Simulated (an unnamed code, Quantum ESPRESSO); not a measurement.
**AgBr (Fm-3m): zone-centre phonons**

Which modes does AgBr (Fm-3m) have at the zone centre?

Main program and level: Quantum ESPRESSO 7.5; DFT LDA, scalar-relativistic, plane waves, JTH PAW pseudopotentials.

The database entry behind the starting cell differs from later determinations by our own check (about 0.6 % short of the room-temperature cell), so it need not match the best structure at ambient conditions.

### Step 1. Starting point

The structure is cubic, space group Fm-3m (No. 225). The conventional cell has a = 5.740 Å, b = 5.740 Å, c = 5.740 Å, α = 90.00°, β = 90.00°, γ = 90.00°. Nearest to Ag lie 6 Br at 2.87 Å. Nearest to Br lie 6 Ag at 2.87 Å. Farther neighbours and most contacts between anions are not listed.

### Step 2. A probe with smearing

A cheap run with smearing and empty bands tells whether the crystal has a gap, which decides between fixed occupations and smearing later on.

probe.in reads:

```
&CONTROL
  calculation = 'scf'
  prefix      = 'x'
  outdir      = './tmp'
  pseudo_dir  = './pseudo'
  tprnfor     = .true.
  tstress     = .true.
  verbosity   = 'high'
/
&SYSTEM
  ibrav       = 0
  nat         = 2
  ntyp        = 2
  ecutwfc     = 40.0
  ecutrho     = 200.0
  occupations = 'smearing'
  smearing    = 'gaussian'
  degauss     = 0.01
/
&ELECTRONS
  conv_thr         = 1.0d-07
  mixing_beta      = 0.7
  electron_maxstep = 100
/
ATOMIC_SPECIES
 Ag    107.8682  Ag.upf
 Br     79.9040  Br.upf
CELL_PARAMETERS angstrom
    -2.870150000    0.000000000    2.870150000
     0.000000000    2.870150000    2.870150000
    -2.870150000    2.870150000    0.000000000
ATOMIC_POSITIONS crystal
 Ag     0.000000000   0.000000000   0.000000000
 Br     0.500000000   0.500000000   0.500000000
K_POINTS automatic
 6 6 6 0 0 0
```

Started as:

```
$ OMP_NUM_THREADS=1 mpirun -n 4 pw.x -nk 4 -in probe.in > probe.out
```

Output:

```text
[banners, grids, parts of the stress and lines that vanish by symmetry left out]
Program PWSCF v.7.5
     file Ag.upf: wavefunction(s)  0S 5P 0P 4D 0D renormalized
     file Br.upf: wavefunction(s)  4S 0S 4P 0P renormalized
[...]
kinetic-energy cutoff     =      40.0000  Ry
     charge density cutoff     =     200.0000  Ry
     scf convergence threshold =      1.0E-07
[...]
Exchange-correlation= SLA PW NOGX NOGC
                           (   1   4   0   0   0   0   0)
[...]
48 Sym. Ops., with inversion, found
[...]
(     0          1          0      )
                  (     0          0          1      )
[...]
(  0.0000000  1.0000000  0.0000000 )
                  ( -0.0000000 -0.0000000  1.0000000 )
[...]
(     1          0         -1      )
[...]
( -0.0000000 -1.0000000 -0.0000000 )
[...]
(     0          1         -1      )
                  (     0          1          0      )
[...]
( -1.0000000  0.0000000  0.0000000 )
                  (  0.0000000  1.0000000 -0.0000000 )
[...]
number of k points=    16  Gaussian smearing, width (Ry)=  0.0100
[...]
End of self-consistent calculation
[...]
the Fermi energy is     6.6707 ev
!    total energy              =    -543.24215329 Ry
[...]
convergence has been achieved in   7 iterations
[...]
atom    1 type  1   force =    -0.00000000    0.00000000   -0.00000000
     atom    2 type  2   force =     0.00000000    0.00000000    0.00000000
[...]
Total force =     0.000000     Total SCF correction =     0.000000
[...]
total   stress  (Ry/bohr**3)                   (kbar)     P=      -41.62
[...]
XML data file, charge density, pseudopotentials, collected wavefunctions

   JOB DONE.
```

Wall time 2.1 s (4 MPI ranks of Arm Neoverse V2, shared host); 8 s of CPU time.

Numbers from this step:

- volume per atom: 23.64 Å³
- pressure: -4.162 GPa
- gap on the k-mesh: 0.3711 eV

A gap of 0.37 eV opens on this mesh, so the crystal is taken as an insulator; the start stands at -4.2 GPa.

### Step 3. Relaxation

Frequencies change by per cents with a per cent of volume, so the structure is first brought to rest at this level of theory.

relax.in reads:

```
&CONTROL
  calculation   = 'vc-relax'
  prefix        = 'x'
  outdir        = './tmp'
  pseudo_dir    = './pseudo'
  tprnfor       = .true.
  tstress       = .true.
  forc_conv_thr = 2.0d-05
  etot_conv_thr = 1.0d-07
  nstep         = 40
/
&SYSTEM
  ibrav       = 0
  nat         = 2
  ntyp        = 2
  ecutwfc     = 40.0
  ecutrho     = 200.0
  occupations = 'fixed'
  nbnd        = 11
/
&ELECTRONS
  conv_thr         = 1.0d-11
  mixing_beta      = 0.7
  electron_maxstep = 100
/
&IONS
/
&CELL
  press_conv_thr = 0.1
/
ATOMIC_SPECIES
 Ag    107.8682  Ag.upf
 Br     79.9040  Br.upf
CELL_PARAMETERS angstrom
    -2.870150000    0.000000000    2.870150000
     0.000000000    2.870150000    2.870150000
    -2.870150000    2.870150000    0.000000000
ATOMIC_POSITIONS crystal
 Ag     0.000000000   0.000000000   0.000000000
 Br     0.500000000   0.500000000   0.500000000
K_POINTS automatic
 10 10 10 0 0 0
```

Started as:

```
$ OMP_NUM_THREADS=1 mpirun -n 4 pw.x -nk 4 -in relax.in > relax.out
```

Output:

```text
[banners, grids, parts of the stress and lines that vanish by symmetry left out]
[banner, memory and clock lines left out]
Program PWSCF v.7.5

[...]
kinetic-energy cutoff     =      40.0000  Ry
     charge density cutoff     =     200.0000  Ry
     scf convergence threshold =      1.0E-11
[...]
energy convergence thresh.=      1.0E-07
     force convergence thresh. =      2.0E-05
     press convergence thresh. =      1.0E-01
     Exchange-correlation= SLA PW NOGX NOGC
                           (   1   4   0   0   0   0   0)
[...]
48 Sym. Ops., with inversion, found
[...]
number of k points=    47
[...]
End of self-consistent calculation
[...]
highest occupied, lowest unoccupied level (ev):     6.4365    6.8083
!    total energy              =    -543.24228532 Ry
[...]
convergence has been achieved in  11 iterations
[...]
atom    1 type  1   force =     0.00000000   -0.00000000    0.00000000
     atom    2 type  2   force =     0.00000000    0.00000000   -0.00000000
     Total force =     0.000000     Total SCF correction =     0.000000
[...]
total   stress  (Ry/bohr**3)                   (kbar)     P=      -42.06
[...]
number of bfgs steps    =   0
[...]
CELL_PARAMETERS (angstrom)
[...]
ATOMIC_POSITIONS (crystal)
Ag               0.0000000000        0.0000000000       -0.0000000000
Br               0.5000000000        0.5000000000        0.5000000000
[...]
New effective cutoffs (rho, wfc):  202.85   40.57
[...]
End of self-consistent calculation
[...]
highest occupied, lowest unoccupied level (ev):     6.7736    7.1428
!    total energy              =    -543.24402314 Ry
[...]
convergence has been achieved in  12 iterations
[...]
atom    1 type  1   force =    -0.00000000   -0.00000000   -0.00000000
     atom    2 type  2   force =     0.00000000    0.00000000    0.00000000
     Total force =     0.000000     Total SCF correction =     0.000000
[...]
total   stress  (Ry/bohr**3)                   (kbar)     P=      -32.96
[...]
number of bfgs steps    =   1
[...]
CELL_PARAMETERS (angstrom)
[...]
ATOMIC_POSITIONS (crystal)
Ag              -0.0000000000       -0.0000000000        0.0000000000
Br               0.5000000000        0.5000000000        0.5000000000
[...]
New effective cutoffs (rho, wfc):  207.30   41.46
[...]
End of self-consistent calculation
[...]
highest occupied, lowest unoccupied level (ev):     7.2992    7.6690
!    total energy              =    -543.24573718 Ry
[...]
convergence has been achieved in  15 iterations
[...]
atom    1 type  1   force =    -0.00000000    0.00000000   -0.00000000
     atom    2 type  2   force =     0.00000000   -0.00000000    0.00000000
     Total force =     0.000000     Total SCF correction =     0.000000
[...]
total   stress  (Ry/bohr**3)                   (kbar)     P=      -16.83
[...]
number of bfgs steps    =   2
[...]
CELL_PARAMETERS (angstrom)
[...]
ATOMIC_POSITIONS (crystal)
[...]
New effective cutoffs (rho, wfc):  211.90   42.38
[...]
End of self-consistent calculation
[...]
highest occupied, lowest unoccupied level (ev):     7.8494    8.2256
!    total energy              =    -543.24622990 Ry
[...]
convergence has been achieved in  15 iterations
[...]
atom    1 type  1   force =     0.00000000    0.00000000    0.00000000
     atom    2 type  2   force =    -0.00000000   -0.00000000   -0.00000000
     Total force =     0.000000     Total SCF correction =     0.000000
[...]
total   stress  (Ry/bohr**3)                   (kbar)     P=        2.71
[...]
number of bfgs steps    =   3
[...]
CELL_PARAMETERS (angstrom)
[...]
ATOMIC_POSITIONS (crystal)
[...]
New effective cutoffs (rho, wfc):  211.27   42.25
[...]
End of self-consistent calculation
[...]
highest occupied, lowest unoccupied level (ev):     7.7731    8.1480
!    total energy              =    -543.24624120 Ry
[...]
convergence has been achieved in  12 iterations
[...]
atom    1 type  1   force =     0.00000000    0.00000000   -0.00000000
     atom    2 type  2   force =    -0.00000000   -0.00000000    0.00000000
     Total force =     0.000000     Total SCF correction =     0.000000
[...]
total   stress  (Ry/bohr**3)                   (kbar)     P=       -0.17
[...]
number of bfgs steps    =   4
[...]
CELL_PARAMETERS (angstrom)
[...]
ATOMIC_POSITIONS (crystal)
[...]
New effective cutoffs (rho, wfc):  211.30   42.26
[...]
End of self-consistent calculation
[...]
highest occupied, lowest unoccupied level (ev):     7.7776    8.1526
!    total energy              =    -543.24624124 Ry
[...]
convergence has been achieved in  12 iterations
[...]
atom    1 type  1   force =    -0.00000000    0.00000000   -0.00000000
     atom    2 type  2   force =     0.00000000   -0.00000000    0.00000000
     Total force =     0.000000     Total SCF correction =     0.000000
[...]
total   stress  (Ry/bohr**3)                   (kbar)     P=        0.00
[...]
bfgs converged in   6 scf cycles and   5 bfgs steps
[...]
End of BFGS Geometry Optimization
     Final enthalpy           =    -543.2462412449 Ry
     File ./tmp/x.bfgs deleted, as requested
[...]
CELL_PARAMETERS (angstrom)
[...]
ATOMIC_POSITIONS (crystal)
Ag               0.0000000000       -0.0000000000        0.0000000000
Br               0.5000000000        0.5000000000        0.5000000000
[...]
Final scf calculation at the relaxed structure.
[...]
kinetic-energy cutoff     =      40.0000  Ry
     charge density cutoff     =     200.0000  Ry
     scf convergence threshold =      1.0E-13
[...]
press convergence thresh. =      1.0E-01
     Exchange-correlation= SLA PW NOGX NOGC
                           (   1   4   0   0   0   0   0)
[...]
48 Sym. Ops., with inversion, found
[...]
number of k points=    47
[...]
c_bands:  1 eigenvalues not converged
[...]
End of self-consistent calculation
[...]
highest occupied, lowest unoccupied level (ev):     7.7777    8.1527
!    total energy              =    -543.24618535 Ry
[...]
convergence has been achieved in  13 iterations
[...]
atom    1 type  1   force =     0.00000000    0.00000000    0.00000000
     atom    2 type  2   force =    -0.00000000   -0.00000000    0.00000000
     Total force =     0.000000     Total SCF correction =     0.000000
[...]
total   stress  (Ry/bohr**3)                   (kbar)     P=        0.33
[...]
XML data file, charge density, pseudopotentials, collected wavefunctions
```

Elapsed: 23 s, on 4 MPI ranks.

The steps of the relaxation:

| step | energy less that of the first step (eV) | largest force (eV/Å) | pressure (GPa) | volume (Å³) |
| --- | --- | --- | --- | --- |
| 1 | 0.0000 | 0.0000 | -4.21 | 47.29 |
| 2 | -0.0236 | 0.0000 | -3.30 | 46.28 |
| 3 | -0.0470 | 0.0000 | -1.68 | 44.80 |
| 4 | -0.0537 | 0.0000 | 0.27 | 43.35 |
| 5 | -0.0538 | 0.0000 | -0.02 | 43.54 |
| 6 | -0.0538 | 0.0000 | 0.00 | 43.53 |
| 7 | -0.0531 | 0.0000 | 0.03 | 43.53 |

| conventional cell, symmetrised | before | after | change |
| --- | --- | --- | --- |
| a (Å) | 5.740 | 5.584 | -2.7 % |
| b (Å) | 5.740 | 5.584 | -2.7 % |
| c (Å) | 5.740 | 5.584 | -2.7 % |
| volume (Å³/atom) | 23.64 | 21.77 | -7.9 % |

The relaxed structure:

```
CELL_PARAMETERS angstrom
-2.79204 0.00000 2.79204
0.00000 2.79204 2.79204
-2.79204 2.79204 0.00000
ATOMIC_POSITIONS crystal
Ag 0.00000 0.00000 0.00000
Br 0.50000 0.50000 0.50000
```

The last row of the table of steps is pw.x's closing run on a basis chosen anew for the final cell, so its energy can jump.

Numbers from this step:

| Quantity | Value |
| --- | --- |
| volume per atom | 21.77 Å³ |
| pressure | 0.033 GPa |
| gap on the k-mesh | 0.3750 eV |

The volume changes by -7.9 % from the cell with which this run began.

### Step 4. Self-consistent run for the response

Perturbation theory inherits every error of the wavefunctions, so the threshold is set near the limit of the arithmetic. With a gap, occupations are fixed, which also allows the response to an electric field.

scf.in reads:

```
&CONTROL
  calculation = 'scf'
  prefix      = 'x'
  outdir      = './tmp'
  pseudo_dir  = './pseudo'
  tprnfor     = .true.
  tstress     = .true.
/
&SYSTEM
  ibrav       = 0
  nat         = 2
  ntyp        = 2
  ecutwfc     = 40.0
  ecutrho     = 200.0
  occupations = 'fixed'
  nbnd        = 11
/
&ELECTRONS
  conv_thr         = 1.0d-12
  mixing_beta      = 0.7
  electron_maxstep = 100
/
ATOMIC_SPECIES
 Ag    107.8682  Ag.upf
 Br     79.9040  Br.upf
CELL_PARAMETERS angstrom
    -2.792039758    0.000000000    2.792039758
     0.000000000    2.792039758    2.792039758
    -2.792039758    2.792039758    0.000000000
ATOMIC_POSITIONS crystal
 Ag     0.000000000   0.000000000   0.000000000
 Br     0.500000000   0.500000000   0.500000000
K_POINTS automatic
 12 12 12 0 0 0
```

Started as:

```
$ OMP_NUM_THREADS=1 mpirun -n 4 pw.x -nk 4 -in scf.in > scf.out
```

Output:

```text
[banners, grids, parts of the stress and lines that vanish by symmetry left out]
[banner, memory and clock lines left out]
Program PWSCF v.7.5

[...]
kinetic-energy cutoff     =      40.0000  Ry
     charge density cutoff     =     200.0000  Ry
     scf convergence threshold =      1.0E-12
[...]
Exchange-correlation= SLA PW NOGX NOGC
                           (   1   4   0   0   0   0   0)
[...]
48 Sym. Ops., with inversion, found
[...]
number of k points=    72
[...]
End of self-consistent calculation
[...]
highest occupied, lowest unoccupied level (ev):     7.7776    8.1527
!    total energy              =    -543.24618731 Ry
[...]
convergence has been achieved in  10 iterations
[...]
atom    1 type  1   force =    -0.00000000   -0.00000000   -0.00000000
     atom    2 type  2   force =    -0.00000000   -0.00000000   -0.00000000
     Total force =     0.000000     Total SCF correction =     0.000000
[...]
total   stress  (Ry/bohr**3)                   (kbar)     P=        0.32
[...]
XML data file, charge density, pseudopotentials, collected wavefunctions
```

The job ended after 4.6 s (4 MPI ranks; 18 s of CPU time).

Numbers from this step:

```
pressure          : 0.032 GPa
gap on the k-mesh : 0.3751 eV
```

The cell stands at 0.032 GPa, close enough for phonons.

(Part 1 of 3 ends here.)

[Host names and launcher messages were left out of these logs when they were recorded.]

[Logs are printed without paths, hosts, clocks, repeated set-up lines and the standing remarks that a program may print on its own settings, such as how far it seeks lower states.]

[Hosts, paths, dates, database ids (printed as entryN), source tags and the programs' standing remarks are cut or masked in the printed files.]
